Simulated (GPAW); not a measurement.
# Bilayer MgCl2: surface electronic structure

How far below the vacuum do the levels of bilayer MgCl2 lie, and where along the normal do they sit?

Method: DFT, PBEsol, PAW datasets of GPAW, plane waves, scalar-relativistic, in GPAW 26.7.0.

### 1. The structure

The cell holds 6 atoms: 4 Cl and 2 Mg. Its edges and angles: a = 3.933 Å, b = 3.933 Å, c = 23.326 Å, α = 90.0°, β = 90.0°, γ = 90.0°. It derives from MgCl2. How the cell was made: sheets cut from a layered crystal; 2 sheets. Regions: L1, 1 atom (1 Cl); L2, 1 atom (1 Mg); L3, 1 atom (1 Cl); rest, 3 atoms (2 Cl and 1 Mg). Vacuum lies along c.

As a file:

```cif
data_structure
_symmetry_space_group_name_H-M 'P 1'
_symmetry_Int_Tables_number 1
_cell_length_a 3.9335
_cell_length_b 3.9335
_cell_length_c 23.3263
_cell_angle_alpha 90.000
_cell_angle_beta 90.000
_cell_angle_gamma 90.000
_cell_volume 360.91
loop_
_atom_site_label
_atom_site_type_symbol
_atom_site_fract_x
_atom_site_fract_y
_atom_site_fract_z
_atom_site_occupancy
Cl1 Cl 0.00000 0.50000 0.67847 1
Mg2 Mg 0.50000 0.50000 0.62142 1
Cl3 Cl 0.50000 0.00000 0.56436 1
Cl4 Cl 0.00000 0.50000 0.43564 1
Mg5 Mg 0.50000 0.50000 0.37858 1
Cl6 Cl 0.50000 0.00000 0.32153 1
```

### 2. Relaxation

Levels and vacuum steps follow bond lengths, so the atoms are relaxed first.

Contents of run.py:

```python
import json
import numpy as np
from ase import Atoms
from ase.parallel import paropen
from gpaw import GPAW, PW, FermiDirac, Mixer, MixerDif, setup_paths
from ase.constraints import FixAtoms
from ase.optimize import BFGS

setup_paths.insert(0, '.')
atoms = Atoms(['Cl', 'Mg', 'Cl', 'Cl', 'Mg', 'Cl'],
              cell=[[3.933483, 0.0, 0.0], [0.0, 3.933483, 0.0], [0.0, 0.0, 23.326278]],
              scaled_positions=[[0.0, 0.5, 0.678474], [0.5, 0.5, 0.621415], [0.5, 0.0, 0.564356], [0.0, 0.5, 0.435644], [0.5, 0.5, 0.378585], [0.5, 0.0, 0.321526]],
              pbc=(True, True, True))
params = dict(mode=PW(420),
              xc='PBEsol',
              kpts={'size': (6, 6, 1), 'gamma': True},
              occupations=FermiDirac(0.02),
              nbands=-8,
              maxiter=200,
              txt='gs.txt',
              mixer=Mixer(0.05, 8, 80))
atoms.calc = calc = GPAW(**params)
opt = BFGS(atoms, trajectory='relax.traj', logfile='relax.log')
done = opt.run(fmax=0.03, steps=45)
atoms.get_potential_energy()
ef = calc.get_fermi_level()
nk, ns = len(calc.get_ibz_k_points()), calc.get_number_of_spins()
out = dict(free=atoms.get_potential_energy(force_consistent=True), ef=ef, nel=calc.get_number_of_electrons(), cell=atoms.cell[:], frac=atoms.get_scaled_positions(wrap=False),
           eig=[[calc.get_eigenvalues(k, s) for k in range(nk)] for s in range(ns)], forces=atoms.get_forces(apply_constraint=False), done=bool(done))
out['v'] = calc.get_electrostatic_potential().mean(axis=(0, 1))
with paropen('out.json', 'w') as f:
    json.dump(out, f, default=lambda a: a.tolist())
```

On the command line:

```
$ gpaw-setup -f PBEsol Cl > setup.log
$ gpaw-setup -f PBEsol Mg > setup.log
$ OMP_NUM_THREADS=1 mpirun -n 4 gpaw python run.py > run.log
```

Numbers of over 12 decimals in the logs are rounded to 6 here.

The program printed:

```text
__  _  _
 | _ |_)|_||  |
 |__||  | ||/\| - 26.7.0

units:  Angstrom and eV
cores:  4
OpenMP: True

Versions:

Paths:

Git-hashes:

OMP_NUM_THREADS: 1

Environment variables:
  GPAW_CPUPY:          False
  GPAW_DEBUG:          False
  GPAW_MPI_BACKEND:    cgpaw
  GPAW_MPI_OPTIONS:    None
  GPAW_NO_C_EXTENSION: False
  GPAW_NO_GPU_MPI:     False
  GPAW_TRACE:          False
  GPAW_USE_GPUS:       False

Input parameters:
  mode=PW(ecut=420.0),
  kpts=MonkhorstPack(size=(6, 6, 1), gamma=True),
  maxiter=200,
  mixer=Pulay(name='pulay', nmaxold=8, beta=0.05, weight=80, sigma=0.015, g_ss=None),
  nbands=-8,
  occupations=Occupations(name='fermi-dirac', width=0.02, fixmagmom=False),
  xc=XC(name='PBEsol')

Diagonalizing LCAO Hamiltonian
Converting LCAO to pw mode
   .---------.
  /|         |
 * |         |
 | |         |
 | |         |
 | |         |
 | |         |
 | |         |
 | |         |
 | |         |
 |Cl         |
 | |         |
 | |   Mg    |
 | |         |
 | |         |
 | |  Cl     |
 | |         |
 |Cl         |
 | |         |
 | |   Mg    |
 | |         |
 | |         |
 | |  Cl     |
 | |         |
 | |         |
[...]
| .---------.
 |/         /
 *---------*

Atoms  # Å, Bohr magnetons
|   | symbol |        x |        y |         z |    initial magnetic moments |
|---|--------|----------|----------|-----------|-----------------------------|
| 0 |     Cl | 0.000000 | 1.966741 | 15.826273 | ( 0.0000,  0.0000,  0.0000) |
| 1 |     Mg | 1.966741 | 1.966741 | 14.495299 | ( 0.0000,  0.0000,  0.0000) |
| 2 |     Cl | 1.966741 | 0.000000 | 13.164325 | ( 0.0000,  0.0000,  0.0000) |
| 3 |     Cl | 0.000000 | 1.966741 | 10.161953 | ( 0.0000,  0.0000,  0.0000) |
| 4 |     Mg | 1.966741 | 1.966741 |  8.830979 | ( 0.0000,  0.0000,  0.0000) |
| 5 |     Cl | 1.966741 | 0.000000 |  7.500005 | ( 0.0000,  0.0000,  0.0000) |

Unit cell  # Å
| periodic |        x |        y |         z |   lengths |    angles |
|----------|----------|----------|-----------|-----------|-----------|
|      yes | 3.933483 | 0.000000 |  0.000000 |  3.933483 | 90.000000 |
|      yes | 0.000000 | 3.933483 |  0.000000 |  3.933483 | 90.000000 |
|      yes | 0.000000 | 0.000000 | 23.326278 | 23.326278 | 90.000000 |

Number of symmetries: 8
Symmetry operations  # r_c * U_cc + t_c -> r_c
|   | kind |            matrix            |
|---|------|------------------------------|
| 0 |  E   |  1, 0, 0,  0, 1, 0,  0, 0, 1 |
| 1 |  σ   |  1, 0, 0,  0,-1, 0,  0, 0, 1 |
| 2 |  C2  |  0, 1, 0,  1, 0, 0,  0, 0,-1 |
| 3 |  S4  |  0, 1, 0, -1, 0, 0,  0, 0,-1 |
| 4 |  S4  |  0,-1, 0,  1, 0, 0,  0, 0,-1 |
| 5 |  C2  |  0,-1, 0, -1, 0, 0,  0, 0,-1 |
| 6 |  σ   | -1, 0, 0,  0, 1, 0,  0, 0, 1 |
| 7 |  C2  | -1, 0, 0,  0,-1, 0,  0, 0, 1 |

BZ-sampling:
  Number of BZ points: 36
  Number of IBZ points: 10

  Monkhorst-Pack size: [6, 6, 1]
  Monkhorst-Pack shift: [0.083333, 0.083333, 0.0]

K-points  # in reciprocal-cell coordinates
|   |                                coordinates |     weight |
|---|--------------------------------------------|------------|
| 0 | (  0.00000000,   0.00000000,   0.00000000) | 0.02777778 |
| 1 | (  0.16666667,   0.00000000,   0.00000000) | 0.11111111 |
| 2 | (  0.16666667,   0.16666667,   0.00000000) | 0.11111111 |
| 3 | (  0.33333333,   0.00000000,   0.00000000) | 0.11111111 |
| 4 | (  0.33333333,   0.16666667,   0.00000000) | 0.22222222 |
| 5 | (  0.33333333,   0.33333333,   0.00000000) | 0.11111111 |
| 6 | (  0.50000000,   0.00000000,   0.00000000) | 0.05555556 |
| 7 | (  0.50000000,   0.16666667,   0.00000000) | 0.11111111 |
| 8 | (  0.50000000,   0.33333333,   0.00000000) | 0.11111111 |
| 9 | (  0.50000000,   0.50000000,   0.00000000) | 0.02777778 |

Plane wave coefficients: 7093
Cutoff: 420.0 eV

Spin-components: 1 (collinear spins)
Bands:           32
Projectors:      30
Spin-degeneracy: 2
Datatype:        complex128

  Storage: CPU
  Wave functions: 36_316_160 bytes (9_079_040 per core)
  Projectors: 28_372_000 bytes (7_093_000 per core)

Parallelization:
  kpt:    2
  domain: 2
  band:   1

Density:
  Valence electrons: 48.0
  Components: 1
  Grid points: [ 20  20 112]
  Charge: 0.0  # |e|

Potential:
  Grid points: [ 20  20 112]

species:
  Cl:
    name:    Chlorine
    Z:       17.0
    valence: 7
    core:    10
    charge:  0.0  # [|e|]
    compensation charges:
      type: gauss
      rc: 0.25  # [Å]
      lmax: 2
    cutoffs:
      filter: 1.40  # [Å]
      core: 1.49  # [Å]
    projectors
    | kind |    occ | energy [eV] | rcut [Å] |
    |------|--------|-------------|----------|
    |   3s |  2.000 |     -20.615 |    0.794 |
    |   3p |  5.000 |      -8.561 |    0.794 |
    |    s |        |       6.597 |    0.794 |
    |    p |        |      18.651 |    0.794 |
    |    d |        |       0.000 |    0.794 |

    Using partial waves for Cl as LCAO basis

  Mg:
    name:    Magnesium
    Z:       12.0
    valence: 10
    core:    2
    charge:  0.0  # [|e|]
    compensation charges:
      type: gauss
      rc: 0.33  # [Å]
      lmax: 2
    cutoffs:
      filter: 1.86  # [Å]
      core: 0.54  # [Å]
    projectors
    | kind |    occ | energy [eV] | rcut [Å] |
    |------|--------|-------------|----------|
    |   2s |  2.000 |     -79.588 |    1.090 |
    |   3s |  2.000 |      -4.679 |    1.090 |
    |   2p |  6.000 |     -46.550 |    1.085 |
    |   3p |  0.000 |      -1.306 |    1.085 |
    |    d |        |       0.000 |    1.037 |

    Using partial waves for Mg as LCAO basis

Reference energy: -61019.787420  # eV

eigensolver:
  PPCG
  Converge bands: occupied
  niter=2

density mixing:
  Pulay-Mixer
  Linear mixing parameters: 0.05
  Old densities: 8
  Fourier metric: weight=80, sigma=0.015

occupation numbers:
  Fermi-Dirac:
    width: 0.0200  # eV

poisson solver:
  ecut: 3360.0  # eV

xc functional:
  name: PBEsol with 2 nearest neighbor stencil

Initialization done in: 1.243 s

convergence criteria:
- Maximum [total energy] change in last 3 cyles: 0.0005 eV / valence electron
- Maximum integral of absolute [dens]ity change: 0.0001 electrons / valence electron
- Maximum integral of absolute [eigenst]ate change: 4e-08 eV^2 / valence electron
maximum number of iterations: 200

SCF iterations
|iter     |     time |      energy | eigst |  dens |
|---------|----------|-------------|-------|-------|
|iter:   1|       0s |  -22.478534 | -0.26 |       |
|iter:   2|       1s |  -22.358951 | -1.38 | -1.21 |
|iter:   3|       2s |  -21.806468 | -1.24 | -1.25 |
|iter:   4|       3s |  -21.798304 | -1.92 | -1.56 |
[...]
|  0.00000 | 0.00000 | -0.00853 |  # Mg   1
| -0.00000 | 0.00000 |  0.06775 |  # Cl   2
|  0.00000 | 0.00000 | -0.06775 |  # Cl   3
[...]
Force computation time: 0.159  # s
   .---------.
  /|         |
 * |         |
[...]
|Cl         |
[...]
| |   Mg    |
[...]
| |  Cl     |
[...]
|Cl         |
[...]
| |   Mg    |
[...]
| |  Cl     |
[...]
| .---------.
 |/         /
 *---------*

Atoms  # Å, Bohr magnetons
|   | symbol |         x |         y |         z |    initial magnetic moments |
|---|--------|-----------|-----------|-----------|-----------------------------|
| 0 |     Cl |  0.000000 |  1.966741 | 15.775341 | ( 0.0000,  0.0000,  0.0000) |
| 1 |     Mg |  1.966741 |  1.966741 | 14.491167 | ( 0.0000,  0.0000,  0.0000) |
| 2 |     Cl |  1.966741 | -0.000000 | 13.207028 | ( 0.0000,  0.0000,  0.0000) |
| 3 |     Cl | -0.000000 |  1.966741 | 10.119250 | ( 0.0000,  0.0000,  0.0000) |
| 4 |     Mg |  1.966741 |  1.966741 |  8.835111 | ( 0.0000,  0.0000,  0.0000) |
| 5 |     Cl |  1.966741 | -0.000000 |  7.550937 | ( 0.0000,  0.0000,  0.0000) |

Unit cell  # Å
| periodic |        x |        y |         z |   lengths |    angles |
|----------|----------|----------|-----------|-----------|-----------|
|      yes | 3.933483 | 0.000000 |  0.000000 |  3.933483 | 90.000000 |
|      yes | 0.000000 | 3.933483 |  0.000000 |  3.933483 | 90.000000 |
|      yes | 0.000000 | 0.000000 | 23.326278 | 23.326278 | 90.000000 |

Initialization done in: 0.264 s

convergence criteria:
- Maximum [total energy] change in last 3 cyles: 0.0005 eV / valence electron
- Maximum integral of absolute [dens]ity change: 0.0001 electrons / valence electron
- Maximum integral of absolute [eigenst]ate change: 4e-08 eV^2 / valence electron
maximum number of iterations: 200

SCF iterations
|iter     |     time |      energy | eigst |  dens |
|---------|----------|-------------|-------|-------|
|iter:   1|      35s |  -21.894218 | -2.17 |       |
|iter:   2|      36s |  -21.877751 | -3.68 | -2.12 |
|iter:   3|      37s |  -21.819435 | -2.09 | -2.18 |
|iter:   4|      38s |  -21.819243 | -3.66 | -2.53 |
[...]
|iter:  12|      47s |  -21.810056c| -6.67 | -4.03c|
|iter:  13|      48s |  -21.810056c| -8.13c| -4.50c|

Converged in 13 steps
SCF loop duration: 13.881 s (1.068 s/step)
Energy contributions relative to reference atoms: (reference = -61019.787420)

Energy contributions:
  Kinetic:          20.273939
  Coulomb:         -19.635289
  Zero:             -0.097029
  External:          0.000000
  Xc:              -22.351677
  Entropy:          -0.000000
  Spinorbit:         0.000000
  ----------------------------
  Free energy:     -21.810056
  Extrapolated:    -21.810056

dipole moment: (-29.462344, -29.462344, -0.000336)  # |e|*Ang

Fermi level: -2.526
Eigenvalues  # (at kpt = [0.000, 0.000, 0.000])
| band index |      eig [eV] | occ [0-2] |
|------------|---------------|-----------|
[...]
|        ... |               |           |
[...]
Gap: 5.126 eV
Transition (v -> c):
  (s=0, k=6, n=23, [0.50, 0.00, 0.00]) -> (s=0, k=0, n=24, [0.00, 0.00, 0.00])
Direct/indirect transitions are different
Direct gap: 5.178 eV
Transition at: (s=0, k=0, n=23, [0.00, 0.00, 0.00])

Forces  # eV/Ang
|        x |       y |        z |
|----------|---------|----------|
[...]
| -0.00000 | 0.00000 |  0.00863 |  # Mg   4
|  0.00000 | 0.00000 | -0.14307 |  # Cl   5

Force computation time: 0.152  # s
   .---------.
  /|         |
 * |         |
[...]
|Cl         |
[...]
| |   Mg    |
[...]
| |  Cl     |
[...]
|Cl         |
[...]
| |   Mg    |
 | |         |
 | |         |
 | |  Cl     |
 | |         |
 | |         |
 | |         |
 | |         |
 | |         |
 | |         |
 | .---------.
 |/         /
 *---------*

Atoms  # Å, Bohr magnetons
|   | symbol |         x |         y |         z |    initial magnetic moments |
|---|--------|-----------|-----------|-----------|-----------------------------|
| 0 |     Cl |  0.000000 |  1.966741 | 15.803743 | ( 0.0000,  0.0000,  0.0000) |
| 1 |     Mg |  1.966741 |  1.966741 | 14.493376 | ( 0.0000,  0.0000,  0.0000) |
| 2 |     Cl |  1.966741 | -0.000000 | 13.183270 | ( 0.0000,  0.0000,  0.0000) |
| 3 |     Cl | -0.000000 |  1.966741 | 10.143008 | ( 0.0000,  0.0000,  0.0000) |
| 4 |     Mg |  1.966741 |  1.966741 |  8.832902 | ( 0.0000,  0.0000,  0.0000) |
| 5 |     Cl |  1.966741 |  0.000000 |  7.522535 | ( 0.0000,  0.0000,  0.0000) |

Unit cell  # Å
| periodic |        x |        y |         z |   lengths |    angles |
|----------|----------|----------|-----------|-----------|-----------|
|      yes | 3.933483 | 0.000000 |  0.000000 |  3.933483 | 90.000000 |
|      yes | 0.000000 | 3.933483 |  0.000000 |  3.933483 | 90.000000 |
|      yes | 0.000000 | 0.000000 | 23.326278 | 23.326278 | 90.000000 |

Initialization done in: 0.261 s

convergence criteria:
- Maximum [total energy] change in last 3 cyles: 0.0005 eV / valence electron
- Maximum integral of absolute [dens]ity change: 0.0001 electrons / valence electron
- Maximum integral of absolute [eigenst]ate change: 4e-08 eV^2 / valence electron
maximum number of iterations: 200

SCF iterations
|iter     |     time |      energy | eigst |  dens |
|---------|----------|-------------|-------|-------|
|iter:   1|      50s |  -21.853284 | -2.51 |       |
|iter:   2|      51s |  -21.846300 | -4.04 | -2.31 |
|iter:   3|      52s |  -21.821451 | -2.48 | -2.37 |
|iter:   4|      53s |  -21.821332 | -4.11 | -2.71 |
|iter:   5|      54s |  -21.817949c| -3.63 | -2.78 |
|iter:   6|      55s |  -21.817916c| -5.03 | -2.87 |
|iter:   7|      56s |  -21.817736c| -5.57 | -2.89 |
|iter:   8|      57s |  -21.817399c| -4.27 | -2.97 |
|iter:   9|      58s |  -21.817393c| -6.01 | -3.52 |
|iter:  10|      59s |  -21.817377c| -5.88 | -3.58 |
|iter:  11|      60s |  -21.817376c| -6.75 | -3.93 |
|iter:  12|      61s |  -21.817375c| -7.18 | -3.98 |
|iter:  13|      62s |  -21.817375c| -7.56c| -4.43c|

Converged in 13 steps
SCF loop duration: 13.293 s (1.023 s/step)
Energy contributions relative to reference atoms: (reference = -61019.787420)

Energy contributions:
  Kinetic:          17.990940
  Coulomb:         -17.804492
  Zero:             -0.096546
  External:          0.000000
  Xc:              -21.907277
  Entropy:          -0.000000
  Spinorbit:         0.000000
  ----------------------------
  Free energy:     -21.817375
  Extrapolated:    -21.817375

dipole moment: (-29.462905, -29.462905, 0.000276)  # |e|*Ang

Fermi level: -2.526
Eigenvalues  # (at kpt = [0.000, 0.000, 0.000])
| band index |      eig [eV] | occ [0-2] |
|------------|---------------|-----------|
[...]
|        ... |               |           |
[...]
|         24 |         0.294 |     0.000 |
|         25 |         0.845 |     0.000 |
|         26 |         1.659 |     0.000 |
|         27 |         1.722 |     0.000 |
|         28 |         2.969 |     0.000 |
|         29 |         3.227 |     0.000 |
|         30 |         3.807 |     0.000 |
|         31 |         4.075 |     0.000 |

Gap: 5.051 eV
Transition (v -> c):
  (s=0, k=6, n=23, [0.50, 0.00, 0.00]) -> (s=0, k=0, n=24, [0.00, 0.00, 0.00])
Direct/indirect transitions are different
Direct gap: 5.111 eV
Transition at: (s=0, k=0, n=23, [0.00, 0.00, 0.00])

Forces  # eV/Ang
|       x |       y |        z |
|---------|---------|----------|
| 0.00000 | 0.00000 | -0.00688 |  # Cl   0
| 0.00000 | 0.00000 | -0.00663 |  # Mg   1
| 0.00000 | 0.00000 | -0.00896 |  # Cl   2
| 0.00000 | 0.00000 |  0.00896 |  # Cl   3
| 0.00000 | 0.00000 |  0.00663 |  # Mg   4
| 0.00000 | 0.00000 |  0.00688 |  # Cl   5

Force computation time: 0.160  # s
```

The job ended after 67 s (4 MPI ranks of Arm Neoverse V1, shared host).

Step by step:

```
step  energy less that of the first step (eV)  largest force (eV/Å)
   1                                   0.0000                0.1013
   2                                  -0.0006                0.0890
   3                                  -0.0024                0.0730
   4                                   0.0032                0.1431
   5                                  -0.0041                0.0090
```

The atoms that moved most (Å):

```
atom     dx     dy      dz  length
 Cl1  0.000  0.000  -0.023   0.023
 Cl6  0.000  0.000   0.023   0.023
 Cl4  0.000  0.000  -0.019   0.019
 Cl3  0.000  0.000   0.019   0.019
```

The relaxed structure:

```xyz
6
Lattice="3.9335 0.0000 0.0000 0.0000 3.9335 0.0000 0.0000 0.0000 23.3263" Properties=species:S:1:pos:R:3
Cl    0.0000    1.9667   15.8037
Mg    1.9667    1.9667   14.4934
Cl    1.9667    0.0000   13.1833
Cl    0.0000    1.9667   10.1430
Mg    1.9667    1.9667    8.8329
Cl    1.9667    0.0000    7.5225
```

Numbers from this step:

```yaml
free_energy: -21.82 eV
fermi_energy: -2.526 eV
gap_on_the_k_mesh: 5.051 eV
ionisation_potential_upper_face: 8.047 eV
upper_vacuum_level_less_the_lowest_empty_level_kohn_sham_affinity: 2.996 eV
ionisation_potential_lower_face: 8.047 eV
```

The relaxation ends 0.7 meV an atom lower, with a reported largest force of 0.0090 eV/Å.

(Part 1 of 3 ends here.)

[Logs are printed without paths, hosts, clocks, repeated set-up lines and the standing remarks that a program may print on its own settings, such as how far it seeks lower states.]

[Hosts, paths, dates, database ids (printed as entryN), source tags and the programs' standing remarks are cut or masked in the printed files.]

[Maps of the electrostatic potential energy from the unnamed code leave out the sawtooth potential of an applied field or a dipole correction, so their vacuum need not be flat; work functions include it.]
